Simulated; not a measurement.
# NiH (Fm-3m): the cell at rest

Task: relax NiH (Fm-3m) tightly.

Calculated with an electronic-structure code; DFT PBEsol, scalar-relativistic, plane waves, PAW; PAW set soft_1.

**1. The structure**

It takes space group Fm-3m (No. 225, cubic). Conventional cell: a = 3.677 Å, b = 3.677 Å, c = 3.677 Å, α = 90.00°, β = 90.00°, γ = 90.00°. Nearest to Ni lie 6 H at 1.84 Å. Nearest to H lie 6 Ni at 1.84 Å. Farther neighbours are not listed.

**2. A coarse first look**

First a cheap look: the gap decides the mesh and the occupations, the pressure tells how far the cell has to move.

input.yaml reads:

```yaml
crystal:
  lattice:
    - [0.0, 1.8386712457, 1.8386712457]
    - [1.8386712457, 0.0, 1.8386712457]
    - [1.8386712457, 1.8386712457, 0.0]
  atoms:
    - { symbol: Ni, position: [0.0, 0.0, 0.0] }
    - { symbol: H, position: [0.5, 0.5, 0.5] }
kpoints:
  mp_grid: { grid: [8, 8, 8] }
hamiltonian:
  xc: pbesol
  pseudopotentials: { kind: paw, paw: { folder: soft_1 }, xc_functional: pbe }
scf:
  occupations: { method: gaussian, width: 0.1 }
output:
  forces: true
  stress: true
  eigenvalues: true
```

Started as:

```console
$ dft run input.yaml --threads 4 --pin off --max-ram 10240MiB --backend cpu --events-out ev --progress --plain --runs-dir out
```

Numbers of over 12 decimals in the logs are rounded to 6 here.

Output:

```text
Engine: dft, aarch64-unknown-linux-gnu
Pseudopotentials: kind: paw
Pseudopotential: Ni, paw, valence charge 18, recommended cutoff 420 eV (normal), soft_1/Ni.paw
Pseudopotential: H, paw, valence charge 1, recommended cutoff 420 eV (normal), soft_1/H.paw
Functional definition: PBEsol
  exchange = pbesol_x
  correlation = pbesol_c
Crystal: 2 atoms, lattice volume = 12.432 Å³
[...]
--- Band table (eV; the first three rows and the last of 29) ---
  k-point 0: bands = [... 6 lower, 14.9981, 14.9981, 15.8656, 15.8656, 32.0996, 38.1712, 38.3012, 38.3012]
  k-point 1: bands = [... 6 lower, 15.0994, 15.0994, 15.8132, 15.8132, 29.7140, 35.6831, 37.9347, 37.9347]
  k-point 2: bands = [... 6 lower, 15.0854, 15.0854, 15.9763, 15.9763, 25.6060, 32.7199, 37.4868, 37.4868]
  k-point 28: bands = [... 6 lower, 14.1287, 15.6277, 16.8376, 20.3629, 22.4534, 22.4534, 24.9357, 39.8695]
[key lines of the parts left out:]
SCF converged after 6 iterations
Free energy (F): -5820.860848 eV
Fermi energy:    17.177178 eV
P = ⅓ Tr σ = -0.9952 GPa (-9.952 kbar)
```

It took 0.35 s on 4 threads of Arm Neoverse V1, shared host; peak memory 0.25 GiB.

This run has no spin polarisation, although Ni can carry a moment.

Numbers from this step:

```yaml
pressure: -0.9952 GPa
volume_per_atom: 6.216 Å³
gap_on_the_k_mesh: 0 eV
```

The coarse mesh shows no gap and a pressure of -1.0 GPa.

**3. Bringing the structure to rest**

Harmonic phonons are second derivatives at a point where the forces vanish, and they are wanted at zero stress, so atoms and cell are relaxed first.

input.yaml, as its differences from that of step 2:

```diff
@@ -9,3 +9,3 @@
 kpoints:
-  mp_grid: { grid: [8, 8, 8] }
+  mp_grid: { grid: [20, 20, 20] }
 hamiltonian:
@@ -19 +19,10 @@
   eigenvalues: true
+  write_density: true
+  write_potential: true
+  elf: true
+  volumetric_format: npy
+relax:
+  adjacent_minimum: "off"
+  f_tol: 0.005
+  max_steps: 80
+  cell: { stress_tol: 0.05 }
```

Output:

```text
[...]
Crystal: 2 atoms, lattice volume = 12.432 Å³
Basis set: ecut = 420 eV, 259 PW (Γ), exchange–correlation on 36×36×36 points (8 copies of the dense FFT grid, shifted against one another)
Bands: 14, of which v1, the nominal top of the filled ones, is band 10 counted from 1 (9 counted from 0)
Symmetry: 48 space group operations
[...]
k-points: 256 of 8000
[...]
SCF iter   1: F=—  HF=-5820.898422 eV  |F-HF|=—  |Δ(HF+E_count)|=         —  Δρ=2.44e-2  dr2=4.49e-2  ethr=3.10e-3  ⟨swp⟩=3.5  Hψ=15864  notcnv=0
[...]
SCF iter   6: F=-5820.863930 eV  HF=-5820.863930 eV  |F-HF|=1.94e-10  |Δ(HF+E_count)|=   2.91e-8  Δρ=2.32e-6  dr2=4.36e-10  ethr=2.13e-10  ⟨swp⟩=9.7  Hψ=24372  notcnv=0
SCF 1 converged in 6 iterations: F = -5820.863930 eV  dr2 = 4.36e-10
[...]
relax step   1: F+E_penalty+E_count = -5820.86393049 eV  Δ(F+E_penalty+E_count) = +0.000e0 eV  max|allowed force component| = 2.892e-30 eV/Å  Δτ_max = 0.0000 Å  P = -1.280 GPa  Ω = 12.432 Å³  (6 SCF iters, dr2 threshold 1.00e-7 eV, accepted)
Crystal: 2 atoms, lattice volume = 12.389 Å³
[...]
iter 1 solved again at ethr=2.21e-7 eV; its pass at ethr=3.10e-3 eV (dr2=4.20e-5 eV) is discarded
[...]
SCF iter   6: F=-5820.864220 eV  HF=-5820.864220 eV  |F-HF|=1.82e-12  |Δ(HF+E_count)|=  2.73e-12  Δρ=7.02e-8  dr2=2.84e-13  ethr=1.00e-12  ⟨swp⟩=4.8  Hψ=16293  notcnv=0
SCF 2 converged in 6 iterations: F = -5820.864220 eV  dr2 = 2.84e-13
relax step   2: F+E_penalty+E_count = -5820.86422040 eV  Δ(F+E_penalty+E_count) = -2.899e-4 eV  max|allowed force component| = 3.451e-31 eV/Å  Δτ_max = 0.0000 Å  P = -0.518 GPa  Ω = 12.389 Å³  energy of the carried Pulay correction = +4.884e-5 eV  (6 SCF iters, dr2 threshold 2.00e-7 eV, accepted)
Crystal: 2 atoms, lattice volume = 12.360 Å³
[...]
SCF iter   6: F=-5820.864300 eV  HF=-5820.864300 eV  |F-HF|=9.09e-13  |Δ(HF+E_count)|=  2.73e-12  Δρ=5.04e-8  dr2=1.45e-13  ethr=1.00e-12  ⟨swp⟩=4.5  Hψ=15878  notcnv=0
SCF 3 converged in 6 iterations: F = -5820.864300 eV  dr2 = 1.45e-13
relax step   3: F+E_penalty+E_count = -5820.86430022 eV  Δ(F+E_penalty+E_count) = -7.982e-5 eV  max|allowed force component| = 2.136e-31 eV/Å  Δτ_max = 0.0000 Å  P = +0.005 GPa  Ω = 12.360 Å³  energy of the carried Pulay correction = +8.200e-5 eV  (6 SCF iters, dr2 threshold 2.00e-7 eV, accepted)
[...]
SCF iter   8: F=-5820.864224 eV  HF=-5820.864224 eV  |F-HF|=0.00e0  |Δ(HF+E_count)|=  9.09e-13  Δρ=7.29e-11  dr2=1.05e-19  ethr=1.00e-12  ⟨swp⟩=2.3  Hψ=10943  notcnv=0
SCF 4 converged in 8 iterations: F = -5820.864224 eV  dr2 = 1.05e-19
relax step   4: F+E_penalty+E_count = -5820.86422371 eV  Δ(F+E_penalty+E_count) = +7.651e-5 eV  max|allowed force component| = 2.301e-31 eV/Å  Δτ_max = 0.0000 Å  P = +0.004 GPa  Ω = 12.360 Å³  stress off target by 4.35e-3 GPa  SCF on the basis re-selected at this cell (its energy is not comparable with the rows above)  (8 SCF iters)
basis re-selected at this cell: Δ(F+E_penalty+E_count) = +7.651e-5 eV, ΔP = -0.001 GPa vs the last step (what re-selecting the basis moved, of the pressure what is left beyond the Pulay correction that the steps carried, after the strain that the cell walked since its last selection, with what the two solves' SCF thresholds leave and, on support functions, any second-order correction that the steps lacked; it is no m [...]
SCF converged after 8 iterations
Free energy (F): -5820.864224 eV
[...]
Internal energy: -5820.861219 eV  (E = F + TS)
E sigma→0 (E₀):  -5820.862721 eV
Entropy (-TS):   -0.003005 eV (-1.503 meV/atom)
Fermi energy:    17.214193 eV
[...]
--- Stress (GPa, compression-positive) ---
        0.004351       0.000000       0.000000
        0.000000       0.004351      -0.000000
        0.000000      -0.000000       0.004351
  P = ⅓ Tr σ = 0.0044 GPa (0.044 kbar)
--- Band table (eV; the first three rows and the last of 256) ---
  k-point 0: bands = [... 6 lower, 15.0949, 15.0949, 15.9680, 15.9680, 32.2918, 38.3397, 38.4936, 38.4936]
  k-point 1: bands = [... 6 lower, 15.1150, 15.1150, 15.9556, 15.9556, 31.8224, 37.7587, 38.4203, 38.4203]
  k-point 2: bands = [... 6 lower, 15.1670, 15.1670, 15.9271, 15.9271, 30.6366, 36.5206, 38.2381, 38.2381]
  k-point 255: bands = [... 6 lower, 14.2210, 15.7288, 16.9488, 20.4991, 22.5957, 22.5957, 25.1052, 40.0967]
--- Relaxed structure (3 steps of the walk, 3 accepted, 1 SCFs on fresh bases) ---
  F+E_penalty+E_count = -5820.86422371 eV   max|allowed force component| = 2.301e-31 eV/Å   (the final SCF, on the basis selected at the relaxed cell)
  cell:  # Å, volume = 12.3601 Å³
    - [0, 1.835116, 1.835116]
    - [1.835116, 0, 1.835116]
    - [1.835116, 1.835116, 0]
  atoms:
    - { symbol: Ni, position: [0, 0, 0] }
    - { symbol: H, position: [0.5, 0.5, 0.5] }
```

Elapsed: 4.1 s, on 4 threads; peak memory 0.34 GiB.

Relaxation path:

```csv
step,energy less that of the first step (eV),largest force component (eV/Å),pressure (GPa),volume (Å³)
1,0.0000,0.0000,-1.28,12.43
2,-0.0003,0.0000,-0.52,12.39
3,-0.0004,0.0000,0.01,12.36
4*,-0.0003,0.0000,0.00,12.36
```

Relaxation steps marked * repeat the geometry before them on a plane-wave basis chosen anew for their cell, so energy and pressure can jump there.

Forces are held to the 48 operations that the run works with; a distortion that breaks them can't arise in this run.

```csv
"conventional cell, symmetrised",before,after,change
a (Å),3.677,3.670,-0.2 %
b (Å),3.677,3.670,-0.2 %
c (Å),3.677,3.670,-0.2 %
volume (Å³/atom),6.22,6.18,-0.6 %
```

The relaxed structure:

```cif
data_structure
_symmetry_space_group_name_H-M 'P 1'
_symmetry_Int_Tables_number 1
_cell_length_a 2.5952
_cell_length_b 2.5952
_cell_length_c 2.5952
_cell_angle_alpha 60.000
_cell_angle_beta 60.000
_cell_angle_gamma 60.000
_cell_volume 12.36
loop_
_atom_site_label
_atom_site_type_symbol
_atom_site_fract_x
_atom_site_fract_y
_atom_site_fract_z
_atom_site_occupancy
Ni1 Ni 0.00000 0.00000 0.00000 1
H2 H 0.50000 0.50000 0.50000 1
```

Numbers from this step:

```yaml
pressure: 0.004351 GPa
volume_per_atom: 6.180 Å³
```

Valence density in the ac plane of the conventional cell at fractional y = 0.000, with atoms of Ni and H within 0.2 Å of it. It is the smooth field of the valence electrons, not physical close to the nuclei.

Values in e/Å³, 14 rows by 14 columns, each cell a mean:
```
36 18  4  1  0  1  1  1  1  0  0  1  8 25
11  6  2  1  0  0  1  1  0  0  0  1  3  8
 2  1  1  0  0  0  0  0  0  0  0  0  1  1
 1  0  0  0  0  1  1  1  1  0  0  0  0  0
 0  0  0  0  1  2  4  5  3  1  0  0  0  0
 1  1  0  0  1  6 18 26 14  3  1  0  0  1
 1  1  0  1  2 11 36 53 26  5  1  0  1  1
 1  1  0  0  1  8 25 36 18  4  1  0  1  1
 1  0  0  0  1  3  8 11  6  2  1  0  0  1
 0  0  0  0  0  1  1  2  1  1  0  0  0  0
 1  1  0  0  0  0  0  1  0  0  0  0  1  1
 5  3  1  0  0  0  0  0  0  0  0  1  2  4
26 14  3  1  0  0  1  1  1  0  0  1  6 18
53 26  5  1  0  1  1  1  1  0  1  2 11 36
```
Columns run along a (3.7 Å), rows up along c (3.7 Å), edges of the conventional cell, whose origin can differ from the input's. Atoms in or near the plane, at fractional coordinates: Ni at (0.00, 0.00), Ni at (0.50, 0.50), H at (0.50, 0.00), H at (0.00, 0.50).

ELF in the ac plane of the conventional cell at fractional y = 0.000, with atoms of Ni and H within 0.2 Å of it. It is the smooth field of the valence electrons, not physical close to the nuclei.

Ten even steps from '_' (0.17) to '@' (0.95), each cell a mean:
```
%%**..__..++%%@@%%--____--##
==::____..--++**++::____..--
__________........__________
____________________________
==--::______..::..______::--
%%##--____::**##++..__..++%%
@@%%==____==%%@@##::__..**@@
@@%%--____--##%%**..__..++%%
**++::____..--==::____..--++
....____________________....
____________________________
::..______::--==--::______..
##++..__..++%%%%##--____::**
@@##::__..**@@@@%%==____==%%
```
Columns run along a (3.7 Å), rows up along c (3.7 Å), edges of the conventional cell, whose origin can differ from the input's. Atoms in or near the plane, at fractional coordinates: Ni at (0.00, 0.00), Ni at (0.50, 0.50), H at (0.50, 0.00), H at (0.00, 0.50).

Electrostatic potential energy in the ac plane of the conventional cell at fractional y = 0.000, with atoms of Ni and H within 0.2 Å of it. With pseudopotentials it is smooth inside the atoms' cores, unlike the true potential.

Ten even steps from '0' (-15 eV) to '9' (30 eV), each cell a mean:
```
86236520365237
42256655666423
22467666666642
55666533456665
66664222135666
24652267414663
02652489723650
03652378623652
56664234225665
66666422246766
34566655566653
21356666666422
74146632465226
97236500265248
```
Columns run along a (3.7 Å; values clipped at the 3rd and 97th percentile), rows up along c (3.7 Å), edges of the conventional cell, whose origin can differ from the input's. Atoms in or near the plane, at fractional coordinates: Ni at (0.00, 0.00), Ni at (0.50, 0.50), H at (0.50, 0.00), H at (0.00, 0.50).

In this step the volume went from 6.22 to 6.18 Å³/atom.

**4. Relaxing to small forces for the phonons**

Phonons need a cell at rest on their own settings, so the relaxation is repeated with tight tolerances on forces and stress on the k mesh and occupations of the first response run.

input.yaml, the sections that differ from step 3:

```yaml
crystal:
  lattice:
    - [0.0, 1.8351164165, 1.8351164165]
    - [1.8351164165, 0.0, 1.8351164165]
    - [1.8351164165, 1.8351164165, 0.0]
  atoms:
    - { symbol: Ni, position: [0.0, 0.0, 0.0] }
    - { symbol: H, position: [0.5, 0.5, 0.5] }
scf:
  occupations: { method: methfessel_paxton, width: 0.2 }
output:
  forces: true
  stress: true
  eigenvalues: true
relax:
  adjacent_minimum: "off"
  f_tol: 0.001
  max_steps: 60
  cell: { stress_tol: 0.01 }
# kpoints, hamiltonian: as in step 3
```

Output:

```text
[...]
Crystal: 2 atoms, lattice volume = 12.360 Å³
Basis set: ecut = 420 eV, 259 PW (Γ), exchange–correlation on 36×36×36 points (8 copies of the dense FFT grid, shifted against one another)
Bands: 14, of which v1, the nominal top of the filled ones, is band 10 counted from 1 (9 counted from 0)
[... 1 set-up line as in the run before ...]
[...]
k-points: 256 of 8000
[...]
k-point 255: bands = [... 6 lower, 14.2270, 15.7351, 16.9565, 20.5061, 22.6027, 22.6027, 25.1129, 40.1064]
--- Relaxed structure (3 steps of the walk, 3 accepted, 1 SCFs on fresh bases) ---
[...]
cell:  # Å, volume = 12.3570 Å³
    - [0, 1.834966, 1.834966]
    - [1.834966, 0, 1.834966]
    - [1.834966, 1.834966, 0]
  atoms:
    - { symbol: Ni, position: [0, 0, 0] }
    - { symbol: H, position: [0.5, 0.5, 0.5] }
[key lines of the parts left out:]
SCF converged after 4 iterations
Free energy (F): -5820.861642 eV
Fermi energy:    17.208885 eV
P = ⅓ Tr σ = 0.0013 GPa (0.013 kbar)
```

Wall time 3.5 s (4 threads); peak memory 0.34 GiB.

Little changed from the start: no atom moved by 0.005 Å and no cell edge by 0.1 %.

This step gave:

```yaml
pressure: 0.001346 GPa
volume_per_atom: 6.179 Å³
```

The forces vanish by symmetry and the pressure is 0.001 GPa, within the tolerances set. The cell now holds 6.18 Å³/atom.

**5. Results**

| Quantity | Value |
| --- | --- |
| space group after relaxation (within 0.01 Å) | Fm-3m |
| lattice constant a | 3.670 Å |
| lattice constant b | 3.670 Å |
| lattice constant c | 3.670 Å |
| volume per atom | 6.18 Å³ |

The forces vanish by symmetry and the pressure is 0.001 GPa, within the tolerances set. The cell now holds 6.18 Å³/atom. The relaxation keeps the symmetry of its start, so it says nothing on stability against lower symmetry. The runs are without spin polarisation, although the cell has an odd electron count. The PAW files were made for PBE and serve the other functionals too.

[Logs are printed without paths, hosts, clocks, repeated set-up lines and the standing remarks that a program may print on its own settings, such as how far it seeks lower states.]

[Hosts, paths, dates, database ids (printed as entryN), source tags and the programs' standing remarks are cut or masked in the printed files.]
